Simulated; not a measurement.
# Magnetic state of VBrO from several starts, part 2 of 3

Aim: find out whether VBrO carries moments, and which collinear order costs least.

Plane-wave spin-polarised DFT; first run at PBEsol with U = 2.56 eV on V d; each input names its own settings.

So far, largest site moment (μB): step 2 (order 1, typed as ferro ++) 1.53; step 3 (run 2 (antiferro +−)) 1.50; step 4 (run 3 (antiferro q=(1/2,0,0) +−+−)) 1.51.

## 5. Run 4 (antiferro q=(0,1/2,0) +−+−)

Level of this step: PBEsol with U = 2.56 eV on V d; plane-wave spin-polarised DFT, collinear, default PAW files, self-consistent single point.

The density is converged from the given moments; the state reached depends on that start.

The shells start from the occupation matrices of the lowest run so far, in the hope that the orders share one orbital state.

The cell is doubled to 12 atoms to hold this order.

This run holds the same structure in another cell (a 6.760 → 3.380 Å, b 3.775 → 7.550 Å).

Contents of input.yaml:

```yaml
crystal:
  lattice:
    - [3.38, 0.0, 0.0]
    - [0.0, 7.55, 0.0]
    - [0.0, 0.0, 8.425]
  atoms:
    - { symbol: V, position: [0.5, 0.25, 0.104], spin: 2.0 }
    - { symbol: V, position: [0.5, 0.75, 0.104], spin: -2.0 }
    - { symbol: V, position: [0.0, 0.0, 0.896], spin: 2.0 }
    - { symbol: V, position: [0.0, 0.5, 0.896], spin: -2.0 }
    - { symbol: Br, position: [0.0, 0.25, 0.328] }
    - { symbol: Br, position: [0.0, 0.75, 0.328] }
    - { symbol: Br, position: [0.5, 0.0, 0.672] }
    - { symbol: Br, position: [0.5, 0.5, 0.672] }
    - { symbol: O, position: [0.0, 0.25, 0.963] }
    - { symbol: O, position: [0.0, 0.75, 0.963] }
    - { symbol: O, position: [0.5, 0.0, 0.037] }
    - { symbol: O, position: [0.5, 0.5, 0.037] }
magnetization:
  spin_polarized: true
kpoints:
  mp_grid: { grid: [8, 4, 4] }
hamiltonian:
  xc: pbesol
  hubbard:
    occupation_matrices:
      a0_more:
        matrix:
          - [0.9302, 0.0, 0.0, -0.1925, 0.0]
          - [0.0, 0.2955, 0.0, 0.0, 0.0]
          - [0.0, 0.0, 0.1576, 0.0, 0.0]
          - [-0.1925, 0.0, 0.0, 0.3181, 0.0]
          - [0.0, 0.0, 0.0, 0.0, 0.991]
      a0_less:
        matrix:
          - [0.0976, 0.0, 0.0, 0.0531, 0.0]
          - [0.0, 0.216, 0.0, 0.0, 0.0]
          - [0.0, 0.0, 0.1071, 0.0, 0.0]
          - [0.0531, 0.0, 0.0, 0.1893, 0.0]
          - [0.0, 0.0, 0.0, 0.0, 0.0733]
      a1_more:
        matrix:
          - [0.9302, 0.0, 0.0, -0.1925, 0.0]
          - [0.0, 0.2955, 0.0, 0.0, 0.0]
          - [0.0, 0.0, 0.1576, 0.0, 0.0]
          - [-0.1925, 0.0, 0.0, 0.3181, 0.0]
          - [0.0, 0.0, 0.0, 0.0, 0.991]
      a1_less:
        matrix:
          - [0.0976, 0.0, 0.0, 0.0531, 0.0]
          - [0.0, 0.216, 0.0, 0.0, 0.0]
          - [0.0, 0.0, 0.1071, 0.0, 0.0]
          - [0.0531, 0.0, 0.0, 0.1893, 0.0]
          - [0.0, 0.0, 0.0, 0.0, 0.0733]
    sites:
      - { site: 0, l: d, u_eff: 2.56, starting_ns: [{ spin: up, occupation_matrix: a0_more }, { spin: down, occupation_matrix: a0_less }] }
      - { site: 1, l: d, u_eff: 2.56, starting_ns: [{ spin: up, occupation_matrix: a0_less }, { spin: down, occupation_matrix: a0_more }] }
      - { site: 2, l: d, u_eff: 2.56, starting_ns: [{ spin: up, occupation_matrix: a1_more }, { spin: down, occupation_matrix: a1_less }] }
      - { site: 3, l: d, u_eff: 2.56, starting_ns: [{ spin: up, occupation_matrix: a1_less }, { spin: down, occupation_matrix: a1_more }] }
    projectors: ortho-atomic
scf:
  occupations: { method: fermi_dirac, width: 0.1 }
  lower_state_search: "off"
checkpoint:
  write: ground.run
  compress: false
  write_wavefunctions: false
  write_every: 100000
```

Run with:

```bash
$ dft run input.yaml --threads 4 --pin off --max-ram 8192MiB --backend cpu --events-out ev --progress --plain --runs-dir out
```

Numbers of over 12 decimals in the logs are rounded to 6 here.

Output:

```text
[...]
Crystal: 12 atoms, lattice volume = 214.998 Å³
Basis set: ecut = 420 eV, 4187 PW (Γ)
Bands: 68, of which v1, the nominal top of the filled ones, is band 52 counted from 1 (51 counted from 0)
Symmetry: 4 space group operations
[...]
k-points: 50 of 128
[...]
Starting moments: Σ|m| = 8 μB on 4 of 12 sites
[...]
Free energy (F): -24732.960950 eV
[...]
Internal energy: -24732.959453 eV  (E = F + TS)
E sigma→0 (E₀):  -24732.960202 eV
Entropy (-TS):   -0.001497 eV (-0.125 meV/atom)
Fermi energy:    7.209745 eV
[...]
--- Specified on-site occupations, and those of the state reported ---
  electrons in the specified blocks: 13.5028 specified, 13.5051 found
[...]
Occupation matrices written to <dir>
[key lines of the parts left out:]
SCF converged after 17 iterations
Magnetization: 0.0000 μB (52.0000 up, 52.0000 down)
```

Elapsed: 28 s, on 4 threads of Arm Neoverse V1, shared host; peak memory 1.6 GiB.

The run ends antiferromagnetic, with moments up to 1.52 μB, 2.46 meV an atom below the first run in free energy.

## 6. Run 5 (antiferro q=(1/2,1/2,0) +−+−)

A self-consistent run from these starting moments shows which magnetic state they lead to.

The shells start from the occupation matrices of the lowest run so far, in the hope that the orders share one orbital state.

The cell is doubled to 12 atoms to hold this order.

This run holds the same structure in another cell (a 3.380 → 6.760 Å, b 7.550 → 5.067 Å, γ 90.0 → 48.2°).

Contents of input.yaml:

```yaml
crystal:
  lattice:
    - [6.76, 0.0, 0.0]
    - [3.38, 3.775, 0.0]
    - [0.0, 0.0, 8.425]
  atoms:
    - { symbol: V, position: [0.0, 0.5, 0.104], spin: 2.0 }
    - { symbol: V, position: [0.5, 0.5, 0.104], spin: -2.0 }
    - { symbol: V, position: [0.0, 0.0, 0.896], spin: 2.0 }
    - { symbol: V, position: [0.5, 0.0, 0.896], spin: -2.0 }
    - { symbol: Br, position: [0.75, 0.5, 0.328] }
    - { symbol: Br, position: [0.25, 0.5, 0.328] }
    - { symbol: Br, position: [0.25, 0.0, 0.672] }
    - { symbol: Br, position: [0.75, 0.0, 0.672] }
    - { symbol: O, position: [0.75, 0.5, 0.963] }
    - { symbol: O, position: [0.25, 0.5, 0.963] }
    - { symbol: O, position: [0.25, 0.0, 0.037] }
    - { symbol: O, position: [0.75, 0.0, 0.037] }
magnetization:
  spin_polarized: true
kpoints:
  mp_grid: { grid: [4, 8, 4] }
hamiltonian:
  xc: pbesol
  hubbard:
    occupation_matrices:
      a0_more:
        matrix:
          - [0.9318, 0.0, 0.0237, -0.1913, 0.0]
          - [0.0, 0.2867, 0.0, 0.0, -0.0138]
          - [0.0237, 0.0, 0.1547, -0.0096, 0.0]
          - [-0.1913, 0.0, -0.0096, 0.3187, 0.0]
          - [0.0, -0.0138, 0.0, 0.0, 0.9897]
      a0_less:
        matrix:
          - [0.0996, 0.0, 0.001, 0.0537, 0.0]
          - [0.0, 0.2211, 0.0, 0.0, -0.0023]
          - [0.001, 0.0, 0.1077, 0.0008, 0.0]
          - [0.0537, 0.0, 0.0008, 0.188, 0.0]
          - [0.0, -0.0023, 0.0, 0.0, 0.0782]
      a1_more:
        matrix:
          - [0.9318, 0.0, 0.0237, -0.1913, 0.0]
          - [0.0, 0.2867, 0.0, 0.0, -0.0138]
          - [0.0237, 0.0, 0.1547, -0.0096, 0.0]
          - [-0.1913, 0.0, -0.0096, 0.3187, 0.0]
          - [0.0, -0.0138, 0.0, 0.0, 0.9897]
      a1_less:
        matrix:
          - [0.0996, 0.0, 0.001, 0.0537, 0.0]
          - [0.0, 0.2211, 0.0, 0.0, -0.0023]
          - [0.001, 0.0, 0.1077, 0.0008, 0.0]
          - [0.0537, 0.0, 0.0008, 0.188, 0.0]
          - [0.0, -0.0023, 0.0, 0.0, 0.0782]
    sites:
      - { site: 0, l: d, u_eff: 2.56, starting_ns: [{ spin: up, occupation_matrix: a0_more }, { spin: down, occupation_matrix: a0_less }] }
      - { site: 1, l: d, u_eff: 2.56, starting_ns: [{ spin: up, occupation_matrix: a0_less }, { spin: down, occupation_matrix: a0_more }] }
      - { site: 2, l: d, u_eff: 2.56, starting_ns: [{ spin: up, occupation_matrix: a1_more }, { spin: down, occupation_matrix: a1_less }] }
      - { site: 3, l: d, u_eff: 2.56, starting_ns: [{ spin: up, occupation_matrix: a1_less }, { spin: down, occupation_matrix: a1_more }] }
    projectors: ortho-atomic
scf:
  occupations: { method: fermi_dirac, width: 0.1 }
  lower_state_search: "off"
checkpoint:
  write: ground.run
  compress: false
  write_wavefunctions: false
  write_every: 100000
```

Output:

```text
Warning: crystal.symmetry: narrowed to the stabiliser of the occupation matrices — unitary ops 4 → 2, anti-unitary 4 → 2; lowered by the specified shells (site 0, l: d), (site 1, l: d), (site 2, l: d), (site 3, l: d); largest admitted image defect 4.4e-16, smallest excluded 4.7e-2 — at a splitting's scale: the group the occupation matrices' own texture admits
[...]
Free energy (F): -24732.961265 eV
[...]
Internal energy: -24732.960170 eV  (E = F + TS)
E sigma→0 (E₀):  -24732.960718 eV
Entropy (-TS):   -0.001095 eV (-0.091 meV/atom)
Fermi energy:    7.225319 eV
[...]
--- Specified on-site occupations, and those of the state reported ---
  electrons in the specified blocks: 13.5048 specified, 13.5063 found
[...]
Occupation matrices written to <dir>
[key lines of the parts left out:]
SCF converged after 17 iterations
Magnetization: 0.0000 μB (52.0000 up, 52.0000 down)
```

Run time: 38 s. Hardware: 4 threads; peak memory 1.9 GiB; 2.5 min of CPU time.

The run ends antiferromagnetic, with moments up to 1.51 μB, 2.48 meV an atom below the first run in free energy.

## 7. Order 6, typed as antiferro q=(0,1/2,0) +−+−

The same order again, its shells started from the orbital state of the lowest run.

Contents of input.yaml:

```yaml
crystal:
  lattice:
    - [3.38, 0.0, 0.0]
    - [0.0, 7.55, 0.0]
    - [0.0, 0.0, 8.425]
  atoms:
    - { symbol: V, position: [0.5, 0.25, 0.104], spin: 2.0 }
    - { symbol: V, position: [0.5, 0.75, 0.104], spin: -2.0 }
    - { symbol: V, position: [0.0, 0.0, 0.896], spin: 2.0 }
    - { symbol: V, position: [0.0, 0.5, 0.896], spin: -2.0 }
    - { symbol: Br, position: [0.0, 0.25, 0.328] }
    - { symbol: Br, position: [0.0, 0.75, 0.328] }
    - { symbol: Br, position: [0.5, 0.0, 0.672] }
    - { symbol: Br, position: [0.5, 0.5, 0.672] }
    - { symbol: O, position: [0.0, 0.25, 0.963] }
    - { symbol: O, position: [0.0, 0.75, 0.963] }
    - { symbol: O, position: [0.5, 0.0, 0.037] }
    - { symbol: O, position: [0.5, 0.5, 0.037] }
magnetization:
  spin_polarized: true
kpoints:
  mp_grid: { grid: [8, 4, 4] }
hamiltonian:
  xc: pbesol
  hubbard:
    occupation_matrices:
      a0_more:
        matrix:
          - [0.9337, 0.0, 0.0, -0.1889, 0.0004]
          - [0.0, 0.2897, 0.0012, 0.0, 0.0]
          - [0.0, 0.0012, 0.1536, 0.0, 0.0003]
          - [-0.1889, 0.0, 0.0, 0.3123, -0.0015]
          - [0.0004, 0.0, 0.0003, -0.0015, 0.9898]
      a0_less:
        matrix:
          - [0.1005, 0.0, 0.0, 0.0563, -0.0009]
          - [0.0, 0.2203, 0.0002, 0.0, 0.0]
          - [0.0, 0.0002, 0.108, 0.0, 0.0]
          - [0.0563, 0.0, 0.0, 0.1898, 0.0003]
          - [-0.0009, 0.0, 0.0, 0.0003, 0.0789]
      a1_more:
        matrix:
          - [0.9337, 0.0, 0.0, -0.1889, 0.0004]
          - [0.0, 0.2897, 0.0012, 0.0, 0.0]
          - [0.0, 0.0012, 0.1536, 0.0, 0.0003]
          - [-0.1889, 0.0, 0.0, 0.3123, -0.0015]
          - [0.0004, 0.0, 0.0003, -0.0015, 0.9898]
      a1_less:
        matrix:
          - [0.1005, 0.0, 0.0, 0.0563, -0.0009]
          - [0.0, 0.2203, 0.0002, 0.0, 0.0]
          - [0.0, 0.0002, 0.108, 0.0, 0.0]
          - [0.0563, 0.0, 0.0, 0.1898, 0.0003]
          - [-0.0009, 0.0, 0.0, 0.0003, 0.0789]
    sites:
      - { site: 0, l: d, u_eff: 2.56, starting_ns: [{ spin: up, occupation_matrix: a0_more }, { spin: down, occupation_matrix: a0_less }] }
      - { site: 1, l: d, u_eff: 2.56, starting_ns: [{ spin: up, occupation_matrix: a0_less }, { spin: down, occupation_matrix: a0_more }] }
      - { site: 2, l: d, u_eff: 2.56, starting_ns: [{ spin: up, occupation_matrix: a1_more }, { spin: down, occupation_matrix: a1_less }] }
      - { site: 3, l: d, u_eff: 2.56, starting_ns: [{ spin: up, occupation_matrix: a1_less }, { spin: down, occupation_matrix: a1_more }] }
    projectors: ortho-atomic
scf:
  occupations: { method: fermi_dirac, width: 0.1 }
  lower_state_search: "off"
checkpoint:
  write: ground.run
  compress: false
  write_wavefunctions: false
  write_every: 100000
```

Output:

```text
[...]
Crystal: 12 atoms, lattice volume = 214.998 Å³
Basis set: ecut = 420 eV, 4187 PW (Γ)
Bands: 68, of which v1, the nominal top of the filled ones, is band 52 counted from 1 (51 counted from 0)
Symmetry: 2 space group operations
k-points: 68 of 128
[...]
Starting moments: Σ|m| = 8 μB on 4 of 12 sites
[...]
Free energy (F): -24732.960950 eV
[...]
Internal energy: -24732.959453 eV  (E = F + TS)
E sigma→0 (E₀):  -24732.960202 eV
Entropy (-TS):   -0.001497 eV (-0.125 meV/atom)
Fermi energy:    7.209721 eV
[...]
--- Specified on-site occupations, and those of the state reported ---
  electrons in the specified blocks: 13.5064 specified, 13.5051 found
[...]
Occupation matrices written to <dir>
[key lines of the parts left out:]
SCF converged after 17 iterations
Magnetization: 0.0000 μB (52.0000 up, 52.0000 down)
```

It took 36 s on 4 threads; peak memory 1.9 GiB; 2.4 min of CPU time.

The run ends antiferromagnetic, with moments up to 1.52 μB, 2.46 meV an atom below the first run in free energy.

It ends on the same state as the earlier run of this order.

## 8. Start 7: ferro ++

The same order again, its shells started from the orbital state of the lowest run.

Contents of input.yaml:

```yaml
crystal:
  lattice:
    - [3.38, 0.0, 0.0]
    - [0.0, 3.775, 0.0]
    - [0.0, 0.0, 8.425]
  atoms:
    - { symbol: V, position: [0.5, 0.5, 0.104], spin: 2.0 }
    - { symbol: V, position: [0.0, 0.0, 0.896], spin: 2.0 }
    - { symbol: Br, position: [0.0, 0.5, 0.328] }
    - { symbol: Br, position: [0.5, 0.0, 0.672] }
    - { symbol: O, position: [0.0, 0.5, 0.963] }
    - { symbol: O, position: [0.5, 0.0, 0.037] }
magnetization:
  spin_polarized: true
kpoints:
  mp_grid: { grid: [8, 8, 4] }
hamiltonian:
  xc: pbesol
  hubbard:
    occupation_matrices:
      a0_more:
        matrix:
          - [0.9337, 0.0, 0.0, -0.1889, 0.0004]
          - [0.0, 0.2897, 0.0012, 0.0, 0.0]
          - [0.0, 0.0012, 0.1536, 0.0, 0.0003]
          - [-0.1889, 0.0, 0.0, 0.3123, -0.0015]
          - [0.0004, 0.0, 0.0003, -0.0015, 0.9898]
      a0_less:
        matrix:
          - [0.1005, 0.0, 0.0, 0.0563, -0.0009]
          - [0.0, 0.2203, 0.0002, 0.0, 0.0]
          - [0.0, 0.0002, 0.108, 0.0, 0.0]
          - [0.0563, 0.0, 0.0, 0.1898, 0.0003]
          - [-0.0009, 0.0, 0.0, 0.0003, 0.0789]
      a1_more:
        matrix:
          - [0.9337, 0.0, 0.0, -0.1889, 0.0004]
          - [0.0, 0.2897, 0.0012, 0.0, 0.0]
          - [0.0, 0.0012, 0.1536, 0.0, 0.0003]
          - [-0.1889, 0.0, 0.0, 0.3123, -0.0015]
          - [0.0004, 0.0, 0.0003, -0.0015, 0.9898]
      a1_less:
        matrix:
          - [0.1005, 0.0, 0.0, 0.0563, -0.0009]
          - [0.0, 0.2203, 0.0002, 0.0, 0.0]
          - [0.0, 0.0002, 0.108, 0.0, 0.0]
          - [0.0563, 0.0, 0.0, 0.1898, 0.0003]
          - [-0.0009, 0.0, 0.0, 0.0003, 0.0789]
    sites:
      - { site: 0, l: d, u_eff: 2.56, starting_ns: [{ spin: up, occupation_matrix: a0_more }, { spin: down, occupation_matrix: a0_less }] }
      - { site: 1, l: d, u_eff: 2.56, starting_ns: [{ spin: up, occupation_matrix: a1_more }, { spin: down, occupation_matrix: a1_less }] }
    projectors: ortho-atomic
scf:
  occupations: { method: fermi_dirac, width: 0.1 }
  lower_state_search: "off"
checkpoint:
  write: ground.run
  compress: false
  write_wavefunctions: false
  write_every: 100000
```

Output:

```text
[...]
Crystal: 6 atoms, lattice volume = 107.499 Å³
Basis set: ecut = 420 eV, 2099 PW (Γ)
Bands: 34, of which v1, the nominal top of the filled ones, is band 26 counted from 1 (25 counted from 0)
Symmetry: 2 space group operations
k-points: 132 of 256
[...]
Starting moments: Σ|m| = 4 μB on 2 of 6 sites
[...]
Free energy (F): -12366.465728 eV
[...]
Internal energy: -12366.463315 eV  (E = F + TS)
E sigma→0 (E₀):  -12366.464521 eV
Entropy (-TS):   -0.002413 eV (-0.402 meV/atom)
Fermi energy:    7.174295 eV
[...]
--- Specified on-site occupations, and those of the state reported ---
  electrons in the specified blocks: 6.7532 specified, 6.7518 found
[...]
Occupation matrices written to <dir>
[key lines of the parts left out:]
SCF converged after 14 iterations
Magnetization: 4.0000 μB (28.0000 up, 24.0000 down)
```

Elapsed: 23 s, on 4 threads; peak memory 1.1 GiB.

The run ends ferromagnetic, with moments up to 1.53 μB.

It ends on the same state as the earlier run of this order.

## 9. Run 8 (antiferro q=(1/2,0,0) +−+−)

An open shell under U can end in several orbital states, so this order is run again from the occupation matrices of the lowest run so far.

Edit input.yaml of step 8 so:

```diff
@@ -2,3 +2,3 @@
   lattice:
-    - [3.38, 0.0, 0.0]
+    - [6.76, 0.0, 0.0]
     - [0.0, 3.775, 0.0]
@@ -6,8 +6,14 @@
   atoms:
-    - { symbol: V, position: [0.5, 0.5, 0.104], spin: 2.0 }
+    - { symbol: V, position: [0.25, 0.5, 0.104], spin: 2.0 }
+    - { symbol: V, position: [0.75, 0.5, 0.104], spin: -2.0 }
     - { symbol: V, position: [0.0, 0.0, 0.896], spin: 2.0 }
+    - { symbol: V, position: [0.5, 0.0, 0.896], spin: -2.0 }
     - { symbol: Br, position: [0.0, 0.5, 0.328] }
-    - { symbol: Br, position: [0.5, 0.0, 0.672] }
+    - { symbol: Br, position: [0.5, 0.5, 0.328] }
+    - { symbol: Br, position: [0.25, 0.0, 0.672] }
+    - { symbol: Br, position: [0.75, 0.0, 0.672] }
     - { symbol: O, position: [0.0, 0.5, 0.963] }
-    - { symbol: O, position: [0.5, 0.0, 0.037] }
+    - { symbol: O, position: [0.5, 0.5, 0.963] }
+    - { symbol: O, position: [0.25, 0.0, 0.037] }
+    - { symbol: O, position: [0.75, 0.0, 0.037] }
 magnetization:
@@ -15,3 +21,3 @@
 kpoints:
-  mp_grid: { grid: [8, 8, 4] }
+  mp_grid: { grid: [4, 8, 4] }
 hamiltonian:
@@ -50,3 +56,5 @@
       - { site: 0, l: d, u_eff: 2.56, starting_ns: [{ spin: up, occupation_matrix: a0_more }, { spin: down, occupation_matrix: a0_less }] }
-      - { site: 1, l: d, u_eff: 2.56, starting_ns: [{ spin: up, occupation_matrix: a1_more }, { spin: down, occupation_matrix: a1_less }] }
+      - { site: 1, l: d, u_eff: 2.56, starting_ns: [{ spin: up, occupation_matrix: a0_less }, { spin: down, occupation_matrix: a0_more }] }
+      - { site: 2, l: d, u_eff: 2.56, starting_ns: [{ spin: up, occupation_matrix: a1_more }, { spin: down, occupation_matrix: a1_less }] }
+      - { site: 3, l: d, u_eff: 2.56, starting_ns: [{ spin: up, occupation_matrix: a1_less }, { spin: down, occupation_matrix: a1_more }] }
     projectors: ortho-atomic
```

Output:

```text
[...]
Crystal: 12 atoms, lattice volume = 214.998 Å³
Basis set: ecut = 420 eV, 4191 PW (Γ)
Bands: 68, of which v1, the nominal top of the filled ones, is band 52 counted from 1 (51 counted from 0)
Symmetry: 2 space group operations
k-points: 68 of 128
[...]
Starting moments: Σ|m| = 8 μB on 4 of 12 sites
[...]
Free energy (F): -24732.915868 eV
[...]
Internal energy: -24732.913585 eV  (E = F + TS)
E sigma→0 (E₀):  -24732.914727 eV
Entropy (-TS):   -0.002283 eV (-0.190 meV/atom)
Fermi energy:    7.189225 eV
[...]
--- Specified on-site occupations, and those of the state reported ---
  electrons in the specified blocks: 13.5064 specified, 13.4976 found
[...]
Occupation matrices written to <dir>
[key lines of the parts left out:]
SCF converged after 16 iterations
Magnetization: 0.0000 μB (52.0000 up, 52.0000 down)
```

It took 34 s on 4 threads; peak memory 1.9 GiB; 2.3 min of CPU time.

The run ends antiferromagnetic, with moments up to 1.51 μB, 1.30 meV an atom above the first run in free energy.

It ends on the same state as the earlier run of this order.

(Part 2 of 3 ends here.)

[Logs and program files are shortened in this print: banners, set-up blocks, solver, clock and traceback lines can be left out without a mark of their own.]

[Logs are printed without paths, hosts, clocks, repeated set-up lines and the standing remarks that a program may print on its own settings, such as how far it seeks lower states.]

[Hosts, paths, dates, database ids (printed as entryN), source tags and the programs' standing remarks are cut or masked in the printed files.]

[Where a cell is said to come from a database of computed structures, the database is the Materials Project.]
